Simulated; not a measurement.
## MgF2 (P4_2/mnm): Ti_Mg, q = +2

How does the lattice of MgF2 (P4_2/mnm) respond to Ti_Mg at charge +2, and which states lie at the filling edge? The model is a cell of 72 host atoms with 1 Mg taken out and 1 Ti put in.

Method: plane-wave PAW DFT, PBEsol; relaxation and single points of a defect supercell at fixed charge in a uniform background.

## 1. The structure

The cell holds 72 atoms: 23 Mg, 48 F and 1 Ti. Cell: a = 9.279 Å, b = 9.279 Å, c = 9.191 Å, α = 90.0°, β = 90.0°, γ = 90.0°. It derives from MgF2 (space group P4_2/mnm). Nearest the centre at fractional (0.500, 0.500, 0.667): Ti68 at 0.00 Å, F15 at 1.99 Å, F71 at 1.99 Å, F28 at 2.00 Å, F54 at 2.00 Å, F34 at 2.00 Å, F48 at 2.00 Å, Mg62 at 3.06 Å. The cell carries charge +2.

Screening for the image-charge correction: ε∞ = (2.03, 2.03, 2.06), ε0 = (5.73, 5.73, 4.84), from a response run on this crystal (DFPT, PBEsol) at that run's own cell.

The cell's shortest repeat is 9.2 Å.

## 2. Relaxation, PBEsol

Each atom starts 0.05 Å or so off its site in a random direction: a symmetric start keeps its symmetry, and would miss off-centre moves and Jahn–Teller distortions. Forces are taken at one point at (¼, ¼, ¼). The cell holds 2 electrons fewer than the neutral one, with a uniform background that keeps it neutral on the whole.

Input file qp2.relax/input.yaml:

```yaml
crystal:
  lattice:
    - [9.27873723, 0.0, 0.0]
    - [0.0, 9.27873723, 0.0]
    - [0.0, 0.0, 9.19092355]
  atoms:
    - { symbol: Mg, position: [0.25, 0.25, 0.16666667] }
    - { symbol: Mg, position: [0.0, 0.0, 0.0] }
    - { symbol: F, position: [0.34826869, 0.34826869, 0.0] }
    - { symbol: F, position: [0.40173131, 0.09826869, 0.16666667] }
    - { symbol: F, position: [0.15173131, 0.15173131, 0.0] }
    - { symbol: F, position: [0.09826869, 0.40173131, 0.16666667] }
    - { symbol: Mg, position: [0.25, 0.25, 0.5] }
    - { symbol: Mg, position: [0.0, 0.0, 0.33333333] }
    - { symbol: F, position: [0.34826869, 0.34826869, 0.33333333] }
    - { symbol: F, position: [0.40173131, 0.09826869, 0.5] }
    - { symbol: F, position: [0.15173131, 0.15173131, 0.33333333] }
    - { symbol: F, position: [0.09826869, 0.40173131, 0.5] }
    - { symbol: Mg, position: [0.25, 0.25, 0.83333333] }
    - { symbol: Mg, position: [0.0, 0.0, 0.66666667] }
    - { symbol: F, position: [0.34826869, 0.34826869, 0.66666667] }
    - { symbol: F, position: [0.40173131, 0.09826869, 0.83333333] }
    - { symbol: F, position: [0.15173131, 0.15173131, 0.66666667] }
    - { symbol: F, position: [0.09826869, 0.40173131, 0.83333333] }
    - { symbol: Mg, position: [0.25, 0.75, 0.16666667] }
    - { symbol: Mg, position: [0.0, 0.5, 0.0] }
    - { symbol: F, position: [0.34826869, 0.84826869, 0.0] }
    - { symbol: F, position: [0.40173131, 0.59826869, 0.16666667] }
    - { symbol: F, position: [0.15173131, 0.65173131, 0.0] }
    - { symbol: F, position: [0.09826869, 0.90173131, 0.16666667] }
    - { symbol: Mg, position: [0.25, 0.75, 0.5] }
    - { symbol: Mg, position: [0.0, 0.5, 0.33333333] }
    - { symbol: F, position: [0.34826869, 0.84826869, 0.33333333] }
    - { symbol: F, position: [0.40173131, 0.59826869, 0.5] }
    - { symbol: F, position: [0.15173131, 0.65173131, 0.33333333] }
    - { symbol: F, position: [0.09826869, 0.90173131, 0.5] }
    - { symbol: Mg, position: [0.25, 0.75, 0.83333333] }
    - { symbol: Mg, position: [0.0, 0.5, 0.66666667] }
    - { symbol: F, position: [0.34826869, 0.84826869, 0.66666667] }
    - { symbol: F, position: [0.40173131, 0.59826869, 0.83333333] }
    - { symbol: F, position: [0.15173131, 0.65173131, 0.66666667] }
    - { symbol: F, position: [0.09826869, 0.90173131, 0.83333333] }
    - { symbol: Mg, position: [0.75, 0.25, 0.16666667] }
    - { symbol: Mg, position: [0.5, 0.0, 0.0] }
    - { symbol: F, position: [0.84826869, 0.34826869, 0.0] }
    - { symbol: F, position: [0.90173131, 0.09826869, 0.16666667] }
    - { symbol: F, position: [0.65173131, 0.15173131, 0.0] }
    - { symbol: F, position: [0.59826869, 0.40173131, 0.16666667] }
    - { symbol: Mg, position: [0.75, 0.25, 0.5] }
    - { symbol: Mg, position: [0.5, 0.0, 0.33333333] }
    - { symbol: F, position: [0.84826869, 0.34826869, 0.33333333] }
    - { symbol: F, position: [0.90173131, 0.09826869, 0.5] }
    - { symbol: F, position: [0.65173131, 0.15173131, 0.33333333] }
    - { symbol: F, position: [0.59826869, 0.40173131, 0.5] }
    - { symbol: Mg, position: [0.75, 0.25, 0.83333333] }
    - { symbol: Mg, position: [0.5, 0.0, 0.66666667] }
    - { symbol: F, position: [0.84826869, 0.34826869, 0.66666667] }
    - { symbol: F, position: [0.90173131, 0.09826869, 0.83333333] }
    - { symbol: F, position: [0.65173131, 0.15173131, 0.66666667] }
    - { symbol: F, position: [0.59826869, 0.40173131, 0.83333333] }
    - { symbol: Mg, position: [0.75, 0.75, 0.16666667] }
    - { symbol: Mg, position: [0.5, 0.5, 0.0] }
    - { symbol: F, position: [0.84826869, 0.84826869, 0.0] }
    - { symbol: F, position: [0.90173131, 0.59826869, 0.16666667] }
    - { symbol: F, position: [0.65173131, 0.65173131, 0.0] }
    - { symbol: F, position: [0.59826869, 0.90173131, 0.16666667] }
    - { symbol: Mg, position: [0.75, 0.75, 0.5] }
    - { symbol: Mg, position: [0.5, 0.5, 0.33333333] }
    - { symbol: F, position: [0.84826869, 0.84826869, 0.33333333] }
    - { symbol: F, position: [0.90173131, 0.59826869, 0.5] }
    - { symbol: F, position: [0.65173131, 0.65173131, 0.33333333] }
    - { symbol: F, position: [0.59826869, 0.90173131, 0.5] }
    - { symbol: Mg, position: [0.75, 0.75, 0.83333333] }
    - { symbol: Ti, position: [0.5, 0.5, 0.66666667] }
    - { symbol: F, position: [0.84826869, 0.84826869, 0.66666667] }
    - { symbol: F, position: [0.90173131, 0.59826869, 0.83333333] }
    - { symbol: F, position: [0.65173131, 0.65173131, 0.66666667] }
    - { symbol: F, position: [0.59826869, 0.90173131, 0.83333333] }
  host:
    repeats: [2, 2, 3]
    atoms:
      - { symbol: Mg, position: [0.5, 0.5, 0.5] }
      - { symbol: Mg, position: [0.0, 0.0, 0.0] }
      - { symbol: F, position: [0.69653738, 0.69653738, 0.0] }
      - { symbol: F, position: [0.80346262, 0.19653738, 0.5] }
      - { symbol: F, position: [0.30346262, 0.30346262, 0.0] }
      - { symbol: F, position: [0.19653738, 0.80346262, 0.5] }
total_charge: 2
basis:
  ecutwfc: 420
  xc_grid: 2
hamiltonian:
  xc: pbesol
  pseudopotentials: { kind: paw, paw: { folder: soft_1 }, xc_functional: pbe }
kpoints:
  mp_grid: { grid: [1, 1, 1], shift: [0.25, 0.25, 0.25] }
scf:
  occupations: { method: fixed }
  max_iter: 80
output:
  forces: true
  charged_corrections:
    epsilon: [2.03, 2.03, 2.06]
    static_epsilon: [5.73, 5.73, 4.84]
    defect_position: [0.5, 0.5, 0.666667]
relax:
  f_tol: 0.02
  max_steps: 80
  random_displacement: { amplitude: 0.05, seed: 2446 }
checkpoint:
  write: "../qp2.relax.run"
  compress: false
  write_wavefunctions: true
  write_every: 100000
```

On the command line:

```console
$ dft run input.yaml --threads 4 --pin off --max-ram 15073MiB --backend cpu --events-out ev --progress --plain --runs-dir out
```

Numbers of over 12 decimals in the logs are rounded to 6 here.

What it wrote:

```text
[... repeated set-up lines and file paths are left out, and long positions are rounded to six places ...]
Engine: dft, aarch64-unknown-linux-gnu
Pseudopotentials: kind: paw
Pseudopotential: Mg, paw, valence charge 10, recommended cutoff 420 eV (normal), soft_1/Mg.paw
Pseudopotential: F, paw, valence charge 7, recommended cutoff 420 eV (normal), soft_1/F.paw
Pseudopotential: Ti, paw, valence charge 12, recommended cutoff 420 eV (normal), soft_1/Ti.paw
Functional definition: PBEsol
  exchange = pbesol_x
  correlation = pbesol_c
Crystal: 72 atoms, lattice volume = 791.292 Å³
Basis set: ecut = 420 eV, 15483 PW (Γ), exchange–correlation on 128×128×128 points (8 copies of the dense FFT grid, shifted against one another)
Bands: 360, of which v1, the nominal top of the filled ones, is band 288 counted from 1 (287 counted from 0)
Symmetry: 1 space group operations
k-points: 1
Non-local potential: Mg, projectors of the file, l = 0: 3, l = 1: 2, l = 2: 1
Non-local potential: F, projectors of the file, l = 0: 2, l = 1: 2, l = 2: 1
Non-local potential: Ti, projectors of the file, l = 0: 3, l = 1: 2, l = 2: 3, l = 3: 1
PAW form: soft (Blöchl's): semilocal exchange-correlation on the pseudo side does not see the compensation charge
PAW frozen core: Mg, regenerated for the run's functional, and the local potential with it (the file was generated under x = pbe(κ = 0.804, μ = 0.219515), c = pbe(β = 0.066725))
PAW frozen core: F, regenerated for the run's functional, and the local potential with it (the file was generated under x = pbe(κ = 0.804, μ = 0.219515), c = pbe(β = 0.066725))
PAW frozen core: Ti, regenerated for the run's functional, and the local potential with it (the file was generated under x = pbe(κ = 0.804, μ = 0.219515), c = pbe(β = 0.066725))
PAW one-centre angular grid: Mg, 110 points (default); XC on 64 Gauss nodes
PAW one-centre angular grid: F, 110 points (default); XC on 64 Gauss nodes
PAW one-centre angular grid: Ti, 590 points (default); XC on 64 Gauss nodes
Initial density: superposition of atomic densities (chi_scale 0.1, normalization cell, long waves kept (reshape's long-wave potential 0.14 eV rms))
Initial wavefunctions: pseudopotential atomic-orbital guess
Functional: x = pbesol(κ = 0.804, μ = 0.123457), c = pbesol(β = 0.046)
SCF iter   1: F=—  HF=-85028.729264 eV  |F-HF|=—  |Δ(HF+E_count)|=         —  Δρ=1.22e-1  dr2=8.68e1  ethr=3.10e-3  ⟨swp⟩=4.0  Hψ=1056  notcnv=0  defer=69
preconditioner: auto → Resta (q_TF=auto, 2.588 Å⁻¹)  ε∞=3.1  [insulator: Δε(μ)=0.273 eV  Ē_g=17.671 eV  n_scr=250 (ndim 8)  ℏωp=25.9 eV  f_vac=0.004  ε∞_Penn≈3.1]
SCF iter   2: F=—  HF=-85007.892607 eV  |F-HF|=—  |Δ(HF+E_count)|=    2.08e1  Δρ=6.04e-2  dr2=2.92e1  ethr=3.10e-3  ⟨swp⟩=4.0  Hψ=661  notcnv=0  defer=69
SCF iter   3: F=—  HF=-85002.380396 eV  |F-HF|=—  |Δ(HF+E_count)|=    5.51e0  Δρ=3.04e-2  dr2=7.90e0  ethr=3.10e-3  ⟨swp⟩=3.0  Hψ=657  notcnv=0  defer=69
SCF iter   4: F=—  HF=-85000.547964 eV  |F-HF|=—  |Δ(HF+E_count)|=    1.83e0  Δρ=1.18e-2  dr2=1.05e0  ethr=1.37e-3  ⟨swp⟩=3.0  Hψ=566  notcnv=0  defer=68
SCF iter   5: F=—  HF=-85001.087159 eV  |F-HF|=—  |Δ(HF+E_count)|=   5.39e-1  Δρ=8.62e-2  dr2=1.25e2  ethr=1.83e-4  ⟨swp⟩=3.0  Hψ=583  notcnv=0  defer=70  recentre
SCF iter   6: F=—  HF=-85000.441479 eV  |F-HF|=—  |Δ(HF+E_count)|=   6.46e-1  Δρ=4.52e-2  dr2=3.12e1  ethr=1.83e-4  ⟨swp⟩=2.0  Hψ=297  notcnv=0  defer=69
SCF iter   7: F=—  HF=-85000.788191 eV  |F-HF|=—  |Δ(HF+E_count)|=   3.47e-1  Δρ=6.69e-2  dr2=4.58e1  ethr=1.83e-4  ⟨swp⟩=3.0  Hψ=654  notcnv=0  defer=70
SCF iter   8: F=—  HF=-85001.642817 eV  |F-HF|=—  |Δ(HF+E_count)|=   8.55e-1  Δρ=7.49e-2  dr2=5.70e1  ethr=1.83e-4  ⟨swp⟩=2.0  Hψ=489  notcnv=0  defer=69
SCF iter   9: F=—  HF=-85000.491779 eV  |F-HF|=—  |Δ(HF+E_count)|=    1.15e0  Δρ=8.62e-3  dr2=3.96e-1  ethr=1.83e-4  ⟨swp⟩=2.0  Hψ=547  notcnv=0  defer=70
SCF iter  10: F=—  HF=-85000.442015 eV  |F-HF|=—  |Δ(HF+E_count)|=   4.98e-2  Δρ=6.41e-3  dr2=2.62e-1  ethr=6.88e-5  ⟨swp⟩=2.0  Hψ=440  notcnv=0  defer=70
SCF iter  11: F=—  HF=-85000.404684 eV  |F-HF|=—  |Δ(HF+E_count)|=   3.73e-2  Δρ=3.91e-3  dr2=1.52e-1  ethr=4.55e-5  ⟨swp⟩=2.0  Hψ=581  notcnv=0  defer=70
SCF iter  12: F=—  HF=-85000.393810 eV  |F-HF|=—  |Δ(HF+E_count)|=   1.09e-2  Δρ=3.09e-3  dr2=1.17e-1  ethr=2.64e-5  ⟨swp⟩=2.0  Hψ=295  notcnv=0  defer=70
SCF iter  13: F=—  HF=-85000.387175 eV  |F-HF|=—  |Δ(HF+E_count)|=   6.63e-3  Δρ=2.59e-3  dr2=8.13e-2  ethr=2.03e-5  ⟨swp⟩=2.0  Hψ=295  notcnv=0  defer=70
SCF iter  14: F=—  HF=-85000.377789 eV  |F-HF|=—  |Δ(HF+E_count)|=   9.39e-3  Δρ=1.96e-3  dr2=5.28e-2  ethr=1.41e-5  ⟨swp⟩=2.0  Hψ=295  notcnv=0  defer=70
SCF iter  15: F=—  HF=-85000.422084 eV  |F-HF|=—  |Δ(HF+E_count)|=   4.43e-2  Δρ=4.51e-2  dr2=3.06e1  ethr=9.17e-6  ⟨swp⟩=2.0  Hψ=491  notcnv=0  defer=69  recentre
SCF iter  16: F=—  HF=-85000.393875 eV  |F-HF|=—  |Δ(HF+E_count)|=   2.82e-2  Δρ=4.44e-2  dr2=2.97e1  ethr=9.17e-6  ⟨swp⟩=2.0  Hψ=386  notcnv=0  defer=70
SCF iter  17: F=—  HF=-85000.378248 eV  |F-HF|=—  |Δ(HF+E_count)|=   1.56e-2  Δρ=1.95e-3  dr2=5.40e-2  ethr=9.17e-6  ⟨swp⟩=2.0  Hψ=488  notcnv=0  defer=70
SCF iter  18: F=—  HF=-85000.378478 eV  |F-HF|=—  |Δ(HF+E_count)|=   2.31e-4  Δρ=1.93e-3  dr2=5.54e-2  ethr=9.17e-6  ⟨swp⟩=1.0  Hψ=293  notcnv=0  defer=67
SCF iter  19: F=—  HF=-85000.377835 eV  |F-HF|=—  |Δ(HF+E_count)|=   6.43e-4  Δρ=1.87e-3  dr2=5.28e-2  ethr=9.17e-6  ⟨swp⟩=2.0  Hψ=295  notcnv=0  defer=70
SCF iter  20: F=—  HF=-85000.377232 eV  |F-HF|=—  |Δ(HF+E_count)|=   6.03e-4  Δρ=1.81e-3  dr2=4.93e-2  ethr=9.17e-6  ⟨swp⟩=1.0  Hψ=293  notcnv=0  defer=67
SCF iter  21: F=—  HF=-85000.376475 eV  |F-HF|=—  |Δ(HF+E_count)|=   7.57e-4  Δρ=1.75e-3  dr2=4.63e-2  ethr=8.56e-6  ⟨swp⟩=1.0  Hψ=293  notcnv=0  defer=67
SCF iter  22: F=—  HF=-85000.375856 eV  |F-HF|=—  |Δ(HF+E_count)|=   6.19e-4  Δρ=1.70e-3  dr2=4.36e-2  ethr=8.04e-6  ⟨swp⟩=1.0  Hψ=293  notcnv=0  defer=67
SCF iter  23: F=—  HF=-85000.375717 eV  |F-HF|=—  |Δ(HF+E_count)|=   1.39e-4  Δρ=1.69e-3  dr2=4.31e-2  ethr=7.56e-6  ⟨swp⟩=1.0  Hψ=293  notcnv=0  defer=67
SCF iter  24: F=—  HF=-85000.374915 eV  |F-HF|=—  |Δ(HF+E_count)|=   8.02e-4  Δρ=1.62e-3  dr2=3.97e-2  ethr=7.49e-6  ⟨swp⟩=1.0  Hψ=293  notcnv=0  defer=67
SCF iter  25: F=—  HF=-85000.373258 eV  |F-HF|=—  |Δ(HF+E_count)|=   1.66e-3  Δρ=1.46e-3  dr2=3.16e-2  ethr=6.90e-6  ⟨swp⟩=2.0  Hψ=295  notcnv=0  defer=70
SCF iter  26: F=—  HF=-85000.371013 eV  |F-HF|=—  |Δ(HF+E_count)|=   2.24e-3  Δρ=1.30e-3  dr2=2.52e-2  ethr=5.49e-6  ⟨swp⟩=2.0  Hψ=295  notcnv=0  defer=70
[...]
SCF iter  60: F=—  HF=-85000.372658 eV  |F-HF|=—  |Δ(HF+E_count)|=   1.03e-4  Δρ=4.73e-4  dr2=3.30e-3  ethr=1.17e-8  ⟨swp⟩=2.0  Hψ=488  notcnv=0  defer=67
SCF iter  61: F=—  HF=-85000.372720 eV  |F-HF|=—  |Δ(HF+E_count)|=   6.26e-5  Δρ=8.00e-4  dr2=9.76e-3  ethr=1.17e-8  ⟨swp⟩=1.0  Hψ=293  notcnv=0  defer=67  recentre
SCF iter  62: F=—  HF=-85000.372685 eV  |F-HF|=—  |Δ(HF+E_count)|=   3.50e-5  Δρ=6.56e-4  dr2=6.57e-3  ethr=1.17e-8  ⟨swp⟩=1.0  Hψ=293  notcnv=0  defer=67
SCF iter  63: F=—  HF=-85000.372653 eV  |F-HF|=—  |Δ(HF+E_count)|=   3.26e-5  Δρ=5.04e-4  dr2=3.82e-3  ethr=1.17e-8  ⟨swp⟩=2.0  Hψ=486  notcnv=0  defer=67
SCF iter  64: F=—  HF=-85000.372647 eV  |F-HF|=—  |Δ(HF+E_count)|=   6.31e-6  Δρ=3.88e-5  dr2=2.00e-5  ethr=1.17e-8  ⟨swp⟩=1.0  Hψ=293  notcnv=0  defer=67
SCF iter  65: F=—  HF=-85000.372646 eV  |F-HF|=—  |Δ(HF+E_count)|=   1.84e-7  Δρ=4.17e-5  dr2=2.53e-5  ethr=3.47e-9  ⟨swp⟩=1.0  Hψ=293  notcnv=0  defer=67
SCF iter  66: F=—  HF=-85000.372647 eV  |F-HF|=—  |Δ(HF+E_count)|=   1.43e-7  Δρ=8.49e-5  dr2=1.09e-4  ethr=3.47e-9  ⟨swp⟩=1.0  Hψ=293  notcnv=0  defer=67  recentre
SCF iter  67: F=-85000.372646 eV  HF=-85000.372646 eV  |F-HF|=8.59e-9  |Δ(HF+E_count)|=   2.60e-7  Δρ=1.44e-6  dr2=1.77e-8  ethr=1.74e-9  ⟨swp⟩=2.0  Hψ=705  notcnv=0
SCF 1 converged in 67 iterations: F = -85000.372646 eV  dr2 = 1.77e-8
  greatest PAW one-centre occupation: 1.000 electrons in one spin orbital (limit 2), on the Mg atom at site 31 (counted from 0), in its partial waves of l = 0
relax step   1: F+E_penalty+E_count = -85000.37264626 eV  Δ(F+E_penalty+E_count) = +0.000e0 eV  max|allowed force component| = 2.559e0 eV/Å  Δτ_max = 0.0000 Å  (67 SCF iters, dr2 threshold 1.00e-5 eV, accepted)
[... the SCF cycles and remarks between the steps are left out from here to the last step ...]
relax step   2: F+E_penalty+E_count = -85002.24581520 eV  Δ(F+E_penalty+E_count) = -1.873e0 eV  max|allowed force component| = 1.725e0 eV/Å  Δτ_max = 0.0874 Å  (6 SCF iters, dr2 threshold 1.00e-4 eV, accepted)
relax step   3: F+E_penalty+E_count = -85003.48440582 eV  Δ(F+E_penalty+E_count) = -1.239e0 eV  max|allowed force component| = 5.043e-1 eV/Å  Δτ_max = 0.1496 Å  (7 SCF iters, dr2 threshold 1.00e-4 eV, accepted)
relax step   4: F+E_penalty+E_count = -85003.60692614 eV  Δ(F+E_penalty+E_count) = -1.225e-1 eV  max|allowed force component| = 4.997e-2 eV/Å  Δτ_max = 0.0425 Å  (6 SCF iters, dr2 threshold 2.18e-5 eV, accepted)
SCF iter   1: F=—  HF=-85003.608331 eV  |F-HF|=—  |Δ(HF+E_count)|=         —  Δρ=8.15e-4  dr2=2.16e-3  ethr=6.72e-6  ⟨swp⟩=4.0  Hψ=637  notcnv=0  defer=69
SCF iter   2: F=—  HF=-85003.608032 eV  |F-HF|=—  |Δ(HF+E_count)|=   2.99e-4  Δρ=4.31e-4  dr2=6.28e-4  ethr=3.76e-7  ⟨swp⟩=2.0  Hψ=405  notcnv=0  defer=69
SCF iter   3: F=—  HF=-85003.607982 eV  |F-HF|=—  |Δ(HF+E_count)|=   4.99e-5  Δρ=1.23e-4  dr2=9.40e-5  ethr=1.09e-7  ⟨swp⟩=2.0  Hψ=497  notcnv=0  defer=67
SCF iter   4: F=—  HF=-85003.609781 eV  |F-HF|=—  |Δ(HF+E_count)|=   1.80e-3  Δρ=3.07e-5  dr2=5.08e-6  ethr=1.63e-8  ⟨swp⟩=2.0  Hψ=560  notcnv=0  defer=70
SCF iter   5: F=—  HF=-85003.609782 eV  |F-HF|=—  |Δ(HF+E_count)|=   1.14e-6  Δρ=1.81e-5  dr2=1.88e-6  ethr=8.82e-10  ⟨swp⟩=2.0  Hψ=537  notcnv=0  defer=67
SCF iter   6: F=-85003.609782 eV  HF=-85003.609782 eV  |F-HF|=1.27e-8  |Δ(HF+E_count)|=   2.47e-7  Δρ=3.38e-6  dr2=9.49e-8  ethr=1.74e-11  ⟨swp⟩=3.0  Hψ=1381  notcnv=0
SCF 5 converged in 6 iterations: F = -85003.609782 eV  dr2 = 9.49e-8
relax step   5: F+E_penalty+E_count = -85003.60978172 eV  Δ(F+E_penalty+E_count) = -2.856e-3 eV  max|allowed force component| = 4.937e-3 eV/Å  Δτ_max = 0.0090 Å  (6 SCF iters, accepted)
NSCF: frozen V_eff on 1 k-points
the band table was solved once a step of the walk had ended and its energy, with any forces and stress, was formed, with the checks that follow a solve (1495 applications of the Hamiltonian). They found nothing against the state; [...]
SCF converged after 6 iterations
Free energy (F): -85003.609782 eV
Harris-Foulkes:  -85003.609782 eV  (|F-HF|=1.27e-8)
Internal energy: -85003.609782 eV  (E = F + TS)
E sigma→0 (E₀):  -85003.609782 eV
Fermi energy:    2.379836 eV
--- Per-component energies (eV) ---
  E_band       = -9774.236869
  E_kinetic    = 11427.507585
  E_local      = -65755.343706  (includes V_loc(G=0)·N_el)
  E_nonlocal   = 8744.984430
  E_hartree    = 23048.130773
  E_xc         = -4378.781897
  E_vxc        = -5651.458756  (∫ρ·V_xc dr)
  E_paw        = -17196.271474  (= ΣΔE_a)
  E_vpaw       = -4636.217904  (= ΣTr[D̂ρ^β])
  E_aug_tail   = 0.029896  (compensation charges beyond the density's cutoff)
  E_ewald      = -40897.395855
  E_core_change = 3.530466  (= ΣΔE_core)
  E_smearing   = -0.000000  (= −TS)
  E_closure    = -0.000000  (closes the sum)
  E_deformation_potential = 26.036218  (in the stress; not in F)
  Σ components = -85003.609782   (vs F -85003.609782, Δ=0.00e0)
--- Forces (eV/Å), atoms counted from 1 ---
  atom   1  Mg     0.00105274     0.00002657    -0.00036768
  atom   2  Mg     0.00058975    -0.00069574    -0.00001547
  [... 12 atoms left out ...]
  atom  15  F      0.00114138     0.00116893    -0.00045232
  [... 12 atoms left out ...]
  atom  28  F     -0.00339943     0.00223418    -0.00493721
  [... 5 atoms left out ...]
  atom  34  F     -0.00275764     0.00154409     0.00484630
  atom  35  F     -0.00153051    -0.00027800     0.00038385
  [... 12 atoms left out ...]
  atom  48  F      0.00354657    -0.00323831    -0.00464132
  [... 5 atoms left out ...]
  atom  54  F      0.00287832    -0.00375790     0.00490884
  [... 1 atom left out ...]
  atom  56  Mg     0.00026700     0.00012035    -0.00263782
  [... 5 atoms left out ...]
  atom  62  Mg    -0.00001979    -0.00039467     0.00338608
  [... 5 atoms left out ...]
  atom  68  Ti     0.00051554     0.00073123     0.00041619
  [... 2 atoms left out ...]
  atom  71  F     -0.00058630    -0.00115488    -0.00092270
  [... 1 atom left out ...]
  max |Σ_I F_I| component: 1.65e-4 eV/Å
--- Charged-cell corrections in eV (Makov–Payne, q = +2.000 e, ε = [5.730, 5.730, 4.840]) ---
  F (periodic)     = -85003.609782  (uncorrected; the corrections below are reported, never added to it)
  E_corr1          = +1.627891  (monopole, q²α_M/2ε̄L, of the cell on which ε is isotropic)
  F Makov-Payne    = -85001.981891  (F + E_corr1; no measured alignment; for a localised charge, not one spread in a band: unchecked)
  no potential alignment in this run, which stands beside a crystal: run the host's input off dft write-host-input, and read the two finished runs by dft place-levels (neither reads a slab, a wire or a sheet, whose cell leaves a vacuum)
--- Band table (eV) ---
  k-point 0: bands = ["-68.6199", "-68.6178", "-68.0884", "-68.0883", [... 352 left out ...] "17.8030", "17.8755", "17.8981", "17.9609"]
--- Relaxed structure (5 steps of the walk, 5 accepted, 0 SCFs on fresh bases) ---
  F+E_penalty+E_count = -85003.60978172 eV   max|allowed force component| = 4.937e-3 eV/Å
  atoms:
    - { symbol: Mg, position: [0.251650, 0.251542, 0.166978] }
    - { symbol: Mg, position: [5.009055481652437e-5, -4.407293245567477e-5, 0.003628] }
    [... 12 atoms left out ...]
    - { symbol: F, position: [0.357367, 0.357260, 0.666961] }
    [... 12 atoms left out ...]
    - { symbol: F, position: [0.405478, 0.594614, 0.513728] }
    [... 5 atoms left out ...]
    - { symbol: F, position: [0.405444, 0.594602, 0.820124] }
    - { symbol: F, position: [0.154743, 0.650870, 0.666917] }
    [... 12 atoms left out ...]
    - { symbol: F, position: [0.594709, 0.405344, 0.513746] }
    [... 5 atoms left out ...]
    - { symbol: F, position: [0.594708, 0.405351, 0.820122] }
    [... 1 atom left out ...]
    - { symbol: Mg, position: [0.500066, 0.499947, 0.008559] }
    [... 5 atoms left out ...]
    - { symbol: Mg, position: [0.500114, 0.499943, 0.325288] }
    [... 5 atoms left out ...]
    - { symbol: Ti, position: [0.500069, 0.499969, 0.666927] }
    [... 2 atoms left out ...]
    - { symbol: F, position: [0.642777, 0.642677, 0.666961] }
    [... 1 atom left out ...]
```

It took 1.9 min on 4 threads of Arm Neoverse V2, shared host; peak memory 1.8 GiB.

(Part 1 of 2 ends here.)

[Logs are printed without paths, hosts, clocks, repeated set-up lines and the standing remarks that a program may print on its own settings, such as how far it seeks lower states.]

[Hosts, paths, dates, database ids (printed as entryN), source tags and the programs' standing remarks are cut or masked in the printed files.]

[A defect's name tells the site on which it was built; relaxed atoms can leave that site.]

[For some hosts the program warned that the k-mesh of the response run may be too coarse for force constants and the static dielectric constant; such warnings are not shown here.]
